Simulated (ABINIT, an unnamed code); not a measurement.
# Converging GW for NaTaO3 (P4/mbm) in ABINIT

Aim: raise bands and screening cutoff together for NaTaO3 (P4/mbm) and follow gap and time.

Program: ABINIT 10.8.3. Level of theory: LDA and many-body steps on it, plane waves. Results are calculated unless marked as measured.

## (1) The starting structure

It takes space group P4/mbm (No. 127, tetragonal). The conventional cell has a = 5.550 Å, b = 5.550 Å, c = 3.933 Å, α = 90.00°, β = 90.00°, γ = 90.00°. Nearest to Na lie 12 O at 2.65 to 2.91 Å. Nearest to Ta lie 6 O at 1.97 Å. Nearest to O lie 2 Ta at 1.97 Å and 4 Na at 2.78 Å. Nearest to O lie 2 Ta at 1.97 Å and 4 Na at 2.65 to 2.91 Å. Farther neighbours and most contacts between anions are not listed.

The cell and positions come from the Crystallography Open Database and are kept as given unless a step says otherwise. Spin-orbit coupling is left out unless a step names it.

## (2) Empty states on the mesh, 2×2×4 mesh, 441 bands

This step: ABINIT 10.8.3; DFT, LDA, plane waves, norm-conserving pseudopotentials.

The sums over transitions need many empty states on a uniform mesh; this step solves for them.

run.abi

```
acell 3*1.0 Angstrom
rprim 
  5.550300000000 0.000000000000 0.000000000000
  0.000000000000 5.550300000000 0.000000000000
  0.000000000000 0.000000000000 3.933500000000
ntypat 3
znucl 11 73 8
natom 10
typat 1 1 2 2 3 3 3 3 3 3
xred 
  0.000000000000 0.500000000000 0.500000000000
  0.500000000000 0.000000000000 0.500000000000
  0.000000000000 0.000000000000 0.000000000000
  0.500000000000 0.500000000000 0.000000000000
  0.000000000000 0.000000000000 0.500000000000
  0.500000000000 0.500000000000 0.500000000000
  0.274100000000 0.774100000000 0.000000000000
  0.225900000000 0.274100000000 0.000000000000
  0.725900000000 0.225900000000 0.000000000000
  0.774100000000 0.725900000000 0.000000000000
pp_dirpath "pseudos"
pseudos "Na.upf, Ta.upf, O.upf"
ecut 38
ngkpt 2 2 4
nshiftk 1
shiftk 0 0 0
kptopt 1
chksymbreak 0
iscf -2
irdden 1
istwfk *1
nband 441
nbdbuf 40
tolwfr 1e-09
nstep 60
prtvol 0
indata_prefix "in"
outdata_prefix "out"
tmpdata_prefix "tmp"
```

Launch:

```sh
$ OMP_NUM_THREADS=1 mpirun -n 4 abinit run.abi > log
```

Numbers of over 12 decimals in the logs are rounded to 6 here.

The log of the run:

```text
.Version 10.8.3 of ABINIT. v10.8.2 released Aug 2026.

 Symmetries : space group P4/m b m (#127); Bravais tP (primitive tetrag.)
[... echo of the input left out ...]
== DATASET  1 ==================================================================
-   mpi_nproc: 4, omp_nthreads: 1 (-1 if OMP is not activated)

--- !DatasetInfo
iteration_state: {dtset: 1, }
dimensions: {natom: 10, nkpt: 9, mband: 441, nsppol: 1, nspinor: 1, nspden: 1, mpw: 9180, }
cutoff_energies: {ecut:  38.0, pawecutdg:  -1.0, }
[...]
4.45218    4.45856    4.45858    4.46525    4.47468    4.48692    4.48715    4.49555
   4.49984    4.50172    4.50274    4.50346    4.52664    4.52814    4.55091    4.55433
   4.55597
 prteigrs : prtvol=0 or 1, do not print more k-points.

== END DATASET(S) ==============================================================
================================================================================

 -outvars: echo values of variables after computation  --------
            nband         441
             nkpt           9
          spgroup         127
 [... the other variables as echoed above ...]

 Calculation completed.
```

The job ended after 17 min (4 MPI ranks of Arm Neoverse V1, shared host; peak memory 0.91 GiB).

This step gave:

```yaml
gap: 2.260 eV
k_of_the_valence_top: 0, 0, 0.5
k_of_the_conduction_bottom: 0, 0, 0
least_direct_gap: 2.415 eV
k_points_computed: 9
lowest_point_of_the_top_converged_band_above_the_valence_top: 110.8197 eV
```

On this mesh the gap is 2.260 eV.

The density comes from a self-consistent run that is not shown.

## (3) Screening, 2×2×4 mesh, 85 bands, screening to 76.2 eV

The RPA dielectric matrix is built and inverted for each q.

This step: RPA screening on LDA, plane waves, norm-conserving pseudopotentials.

run.abi: that of step 2 with these lines changed.

```diff
@@ -28,10 +28,11 @@
 chksymbreak 0
-iscf -2
-irdden 1
 istwfk *1
-nband 441
-nbdbuf 40
-tolwfr 1e-09
-nstep 60
-prtvol 0
+occopt 1
+irdwfk 1
+optdriver 3
+nband 85
+ecuteps 2.8
+inclvkb 2
+awtr 1
+symchi 1
 indata_prefix "in"
```

The log of the run:

```text
.Version 10.8.3 of ABINIT. v10.8.2 released Aug 2026.

 Symmetries : space group P4/m b m (#127); Bravais tP (primitive tetrag.)
[... echo of the input left out ...]
== DATASET  1 ==================================================================
-   mpi_nproc: 4, omp_nthreads: 1 (-1 if OMP is not activated)

--- !DatasetInfo
iteration_state: {dtset: 1, }
dimensions: {natom: 10, nkpt: 9, mband: 85, nsppol: 1, nspinor: 1, nspden: 1, mpw: 9180, }
cutoff_energies: {ecut:  38.0, pawecutdg:  -1.0, }
electrons: {nelect:   8.00000000E+01, charge:   0.00000000E+00, occopt:   1.00000000E+00, tsmear:   1.00000000E-02, }

 SCREENING: Calculation of the susceptibility and dielectric matrices

 Based on a program developped by R.W. Godby, V. Olevano, G. Onida, and L. Reining.
 Incorporated in ABINIT by V. Olevano, G.-M. Rignanese, and M. Torrent.
.Using double precision arithmetic ; gwpc =  8

[... cell and pseudopotentials left out ...]
--------------------------------------------------------------------------------

 ==== K-mesh for the wavefunctions ====
 Number of points in the irreducible wedge :     9
[... list of points left out ...]
 Together with 16 symmetry operations and time-reversal symmetry
 yields    16 points in the full Brillouin Zone.

 ==== Q-mesh for the screening function ====
 Number of points in the irreducible wedge :     9
[... list of points left out ...]
 Together with 16 symmetry operations and time-reversal symmetry
 yields    16 points in the full Brillouin Zone.

 setmesh: FFT mesh size selected  =    40x   40x   27
          total number of points  =        43200

 vcoul_init : cutoff-mode = AUXILIARY_FUNCTION
 q-points for optical limit:   1
     1)      0.000010    0.000020    0.000030

- screening: taking advantage of time-reversal symmetry
- Maximum band index for partially occupied states nbvw = 40
- Remaining bands to be divided among processors   nbcw = 45
- Number of bands treated by each node ~11

 Number of electrons calculated from density =   80.0000; Expected =   80.0000
 average of density, n =  0.097832
 r_s =    1.3463
 omega_plasma =   30.1715 [eV]

 calculating chi0 at frequencies [eV] :
  1    0.000000E+00    0.000000E+00
  2    0.000000E+00    3.017146E+01

--------------------------------------------------------------------------------
  q-point number  1        q = ( 0.000000, 0.000000, 0.000000) [r.l.u.]
--------------------------------------------------------------------------------
[... chi0 elements left out ...]
 For q-point:  0.000010 0.000020 0.000030
  dielectric constant =   5.6528
  dielectric constant without local fields =   5.8506

  Average fulfillment of the sum rule on Im[epsilon] for q-point    1 :     30.89  [%]
[... wings left out ...]
  q-point number  2        q = ( 0.500000, 0.000000, 0.000000) [r.l.u.]
--------------------------------------------------------------------------------
[... chi0 elements left out ...]
  Average fulfillment of the sum rule on Im[epsilon] for q-point    2 :     40.85  [%]

 [... 7 further q-points ...]
```

Elapsed: 82 s, on 4 MPI ranks; peak memory 2.5 GiB.

Numbers from this step:

| Quantity | Value |
| --- | --- |
| ε∞ with local fields, on this mesh, along the program's q direction | 5.653 |
| the same without local fields | 5.851 |
| plasma frequency | 30.17 eV |
| plane waves in the screening matrix | 177 |

Local fields lower ε∞ by 3 %. On a Γ-centred mesh this coarse the value itself is usually too large, while a short band sum pulls it down.

## (4) 85 bands, 76.2 eV

The self-energy is evaluated for the states that the input lists, and the levels follow from it, in one-shot runs by the linearised quasiparticle equation.

This step: G0W0 on LDA, plane waves, norm-conserving pseudopotentials.

run.abi: that of step 3 with these lines changed.

```diff
@@ -31,8 +31,17 @@
 irdwfk 1
-optdriver 3
+optdriver 4
 nband 85
+gwcalctyp 0
+ecutsigx 38
+symsigma 1
+nkptgw 2
+kptgw 
+  0.0000000000 0.0000000000 0.5000000000
+  0.0000000000 0.0000000000 0.0000000000
+bdgw 
+  39 43
+  38 42
 ecuteps 2.8
-inclvkb 2
-awtr 1
-symchi 1
+irdscr 1
+ppmodel 1
 indata_prefix "in"
```

The log of the run:

```text
.Version 10.8.3 of ABINIT. v10.8.2 released Aug 2026.

 Symmetries : space group P4/m b m (#127); Bravais tP (primitive tetrag.)
[... echo of the input left out ...]
== DATASET  1 ==================================================================
-   mpi_nproc: 4, omp_nthreads: 1 (-1 if OMP is not activated)

--- !DatasetInfo
iteration_state: {dtset: 1, }
dimensions: {natom: 10, nkpt: 9, mband: 85, nsppol: 1, nspinor: 1, nspden: 1, mpw: 9180, }
cutoff_energies: {ecut:  38.0, pawecutdg:  -1.0, }
electrons: {nelect:   8.00000000E+01, charge:   0.00000000E+00, occopt:   1.00000000E+00, tsmear:   1.00000000E-02, }

 SIGMA: Calculation of the GW corrections

 Based on a program developped by R.W. Godby, V. Olevano, G. Onida, and L. Reining.
 Incorporated in ABINIT by V. Olevano, G.-M. Rignanese, and M. Torrent.
.Using double precision arithmetic ; gwpc =  8

[... cell and pseudopotentials left out ...]
--------------------------------------------------------------------------------

 ==== K-mesh for the wavefunctions ====
 Number of points in the irreducible wedge :     9
[... list of points left out ...]
 Together with 16 symmetry operations and time-reversal symmetry
 yields    16 points in the full Brillouin Zone.

 ==== Q-mesh for screening function ====
 Number of points in the irreducible wedge :     9
[... list of points left out ...]
 Together with 16 symmetry operations and time-reversal symmetry
 yields    16 points in the full Brillouin Zone.

 vcoul_init : cutoff-mode = AUXILIARY_FUNCTION
 q-points for optical limit:   1
     1)      0.000010    0.000020    0.000030
 setmesh: FFT mesh size selected  =    60x   60x   45
          total number of points  =       162000

 Number of electrons calculated from density =   80.0000; Expected =   80.0000
 average of density, n =  0.097832
 r_s =    1.3463
 omega_plasma =   30.1715 [eV]

 === KS Band Gaps ===
  >>>> For spin  1
   Minimum direct gap =   2.4150 [eV], located at k-point      :   0.0000  0.0000  0.0000
   Fundamental gap    =   2.2606 [eV], Top of valence bands at :   0.0000  0.0000  0.5000
                                       Bottom of conduction at :   0.0000  0.0000  0.0000
 SIGMA fundamental parameters:
 PLASMON POLE MODEL  1
 number of plane-waves for SigmaX                 9125
 number of plane-waves for SigmaC and W            177
 number of plane-waves for wavefunctions          9125
 number of bands                                    85
 number of independent spin polarizations            1
 number of spinorial components                      1
 number of k-points in IBZ                           9
 number of q-points in IBZ                           9
 number of symmetry operations                      16
 number of k-points in BZ                           16
 number of q-points in BZ                           16
 number of frequencies for dSigma/dE                 9
 frequency step for dSigma/dE [eV]                0.25
 number of omega for Sigma on real axis              0
 max omega for Sigma on real axis  [eV]           0.00
 zcut for avoiding poles [eV]                     0.10

 EPSILON^-1 parameters (SCR file):
 dimension of the eps^-1 matrix on file            177
 dimension of the eps^-1 matrix used               177
 number of plane-waves for wavefunctions          9125
 number of bands                                    85
 number of q-points in IBZ                           9
 number of frequencies                               2
 number of real frequencies                          1
 number of imag frequencies                          1

 matrix elements of self-energy operator (all in [eV])

 Perturbative Calculation

--- !SelfEnergy_ee
iteration_state: {dtset: 1, }
kpoint     : [   0.000,    0.000,    0.500, ]
spin       : 1
KS_gap     :    2.430
QP_gap     :    4.584
Delta_QP_KS:    2.155
data: !SigmaeeData |
     Band     E0 <VxcDFT>   SigX SigC(E0)      Z dSigC/dE  Sig(E)    E-E0       E
       39   4.009 -20.000 -25.023   5.146   0.774  -0.293 -19.905   0.095   4.104
       40   4.009 -20.000 -25.023   5.146   0.774  -0.293 -19.905   0.095   4.104
       41   6.439 -15.297  -9.155  -3.426   0.828  -0.208 -13.048   2.249   8.688
       42   9.220 -18.018 -11.819  -3.282   0.801  -0.248 -15.681   2.338  11.558
       43   9.220 -18.018 -11.819  -3.282   0.801  -0.248 -15.681   2.338  11.558

--- !SelfEnergy_ee
iteration_state: {dtset: 1, }
kpoint     : [   0.000,    0.000,    0.000, ]
spin       : 1
KS_gap     :    2.415
QP_gap     :    4.544
Delta_QP_KS:    2.129
data: !SigmaeeData |
     Band     E0 <VxcDFT>   SigX SigC(E0)      Z dSigC/dE  Sig(E)    E-E0       E
       38   3.268 -20.305 -25.441   5.167   0.781  -0.281 -20.281   0.024   3.292
       39   3.268 -20.305 -25.441   5.167   0.781  -0.281 -20.281   0.024   3.292
       40   3.855 -19.762 -24.951   5.235   0.774  -0.292 -19.726   0.036   3.891
       41   6.270 -15.117  -9.309  -3.205   0.831  -0.203 -12.953   2.165   8.435
       42   6.270 -15.117  -9.309  -3.205   0.831  -0.203 -12.953   2.165   8.435

== END DATASET(S) ==============================================================
================================================================================

 -outvars: echo values of variables after computation  --------
           etotal      0.0000000000E+00
            nband          85
             nkpt           9
          spgroup         127
 [... the other variables as echoed above ...]

 Calculation completed.
```

It took 9.7 s on 4 MPI ranks; peak memory 1.5 GiB.

Numbers from this step:

```
G0W0 gap on the points computed              : 4.331 eV
starting gap on the mesh                     : 2.260 eV
k of the valence top                         : 0, 0, 0.5
k of the conduction bottom                   : 0, 0, 0
Z at the valence top                         : 0.774
Z at the conduction bottom                   : 0.831
least direct G0W0 gap on the computed points : 4.544 eV
```

The gap on the mesh goes from 2.26 eV to 4.33 eV, a correction of +2.07 eV.

## (5) Screening, 2×2×4 mesh, 187 bands, screening to 141.5 eV

This step: RPA screening on LDA, plane waves, norm-conserving pseudopotentials.

run.abi: that of step 4 with these lines changed.

```diff
@@ -31,17 +31,8 @@
 irdwfk 1
-optdriver 4
-nband 85
-gwcalctyp 0
-ecutsigx 38
-symsigma 1
-nkptgw 2
-kptgw 
-  0.0000000000 0.0000000000 0.5000000000
-  0.0000000000 0.0000000000 0.0000000000
-bdgw 
-  39 43
-  38 42
-ecuteps 2.8
-irdscr 1
-ppmodel 1
+optdriver 3
+nband 187
+ecuteps 5.2
+inclvkb 2
+awtr 1
+symchi 1
 indata_prefix "in"
```

The log of the run:

```text
.Version 10.8.3 of ABINIT. v10.8.2 released Aug 2026.

 Symmetries : space group P4/m b m (#127); Bravais tP (primitive tetrag.)
[... echo of the input left out ...]
== DATASET  1 ==================================================================
-   mpi_nproc: 4, omp_nthreads: 1 (-1 if OMP is not activated)

--- !DatasetInfo
iteration_state: {dtset: 1, }
dimensions: {natom: 10, nkpt: 9, mband: 187, nsppol: 1, nspinor: 1, nspden: 1, mpw: 9180, }
cutoff_energies: {ecut:  38.0, pawecutdg:  -1.0, }
electrons: {nelect:   8.00000000E+01, charge:   0.00000000E+00, occopt:   1.00000000E+00, tsmear:   1.00000000E-02, }

 SCREENING: Calculation of the susceptibility and dielectric matrices

 Based on a program developped by R.W. Godby, V. Olevano, G. Onida, and L. Reining.
 Incorporated in ABINIT by V. Olevano, G.-M. Rignanese, and M. Torrent.
.Using double precision arithmetic ; gwpc =  8

[... cell and pseudopotentials left out ...]
--------------------------------------------------------------------------------

 ==== K-mesh for the wavefunctions ====
 Number of points in the irreducible wedge :     9
[... list of points left out ...]
 Together with 16 symmetry operations and time-reversal symmetry
 yields    16 points in the full Brillouin Zone.

 ==== Q-mesh for the screening function ====
 Number of points in the irreducible wedge :     9
[... list of points left out ...]
 Together with 16 symmetry operations and time-reversal symmetry
 yields    16 points in the full Brillouin Zone.

 setmesh: FFT mesh size selected  =    40x   40x   30
          total number of points  =        48000

 vcoul_init : cutoff-mode = AUXILIARY_FUNCTION
 q-points for optical limit:   1
     1)      0.000010    0.000020    0.000030

- screening: taking advantage of time-reversal symmetry
- Maximum band index for partially occupied states nbvw = 40
- Remaining bands to be divided among processors   nbcw = 147
- Number of bands treated by each node ~36

 Number of electrons calculated from density =   80.0000; Expected =   80.0000
 average of density, n =  0.097832
 r_s =    1.3463
 omega_plasma =   30.1715 [eV]

 calculating chi0 at frequencies [eV] :
  1    0.000000E+00    0.000000E+00
  2    0.000000E+00    3.017146E+01

--------------------------------------------------------------------------------
  q-point number  1        q = ( 0.000000, 0.000000, 0.000000) [r.l.u.]
--------------------------------------------------------------------------------
[... chi0 elements left out ...]
 For q-point:  0.000010 0.000020 0.000030
  dielectric constant =   5.6479
  dielectric constant without local fields =   5.9486

  Average fulfillment of the sum rule on Im[epsilon] for q-point    1 :     58.16  [%]
[... wings left out ...]
  q-point number  2        q = ( 0.500000, 0.000000, 0.000000) [r.l.u.]
--------------------------------------------------------------------------------
[... chi0 elements left out ...]
  Average fulfillment of the sum rule on Im[epsilon] for q-point    2 :     65.17  [%]

 [... 7 further q-points ...]
```

Elapsed: 5.1 min, on 4 MPI ranks; peak memory 3.4 GiB.

This step gave:

```
ε∞ with local fields, on this mesh, along the program's q direction : 5.648
the same without local fields                                       : 5.949
plasma frequency                                                    : 30.17 eV
plane waves in the screening matrix                                 : 479
```

[end of part 1 of 2]

[Paths, hosts, dates, memory and timing lines, banners, echoed tables and standing remarks are left out of the program output.]

[Logs are printed without paths, hosts, clocks, repeated set-up lines and the standing remarks that a program may print on its own settings, such as how far it seeks lower states.]

[Runs of the session that timed out or met a known fault of the program may be left out.]

[Hosts, paths, dates, database ids (printed as entryN), source tags and the programs' standing remarks are cut or masked in the printed files.]

[G0W0 gaps are taken among the corrected bands and points alone; a level outside them can change the order at an edge.]

[Where the unnamed code stands beside ABINIT at settings called matched, ABINIT's density can come from a denser mesh and the files from another edition; pairs whose starting gaps differed by over 0.03 eV were left out, so agreement reads better than it is.]
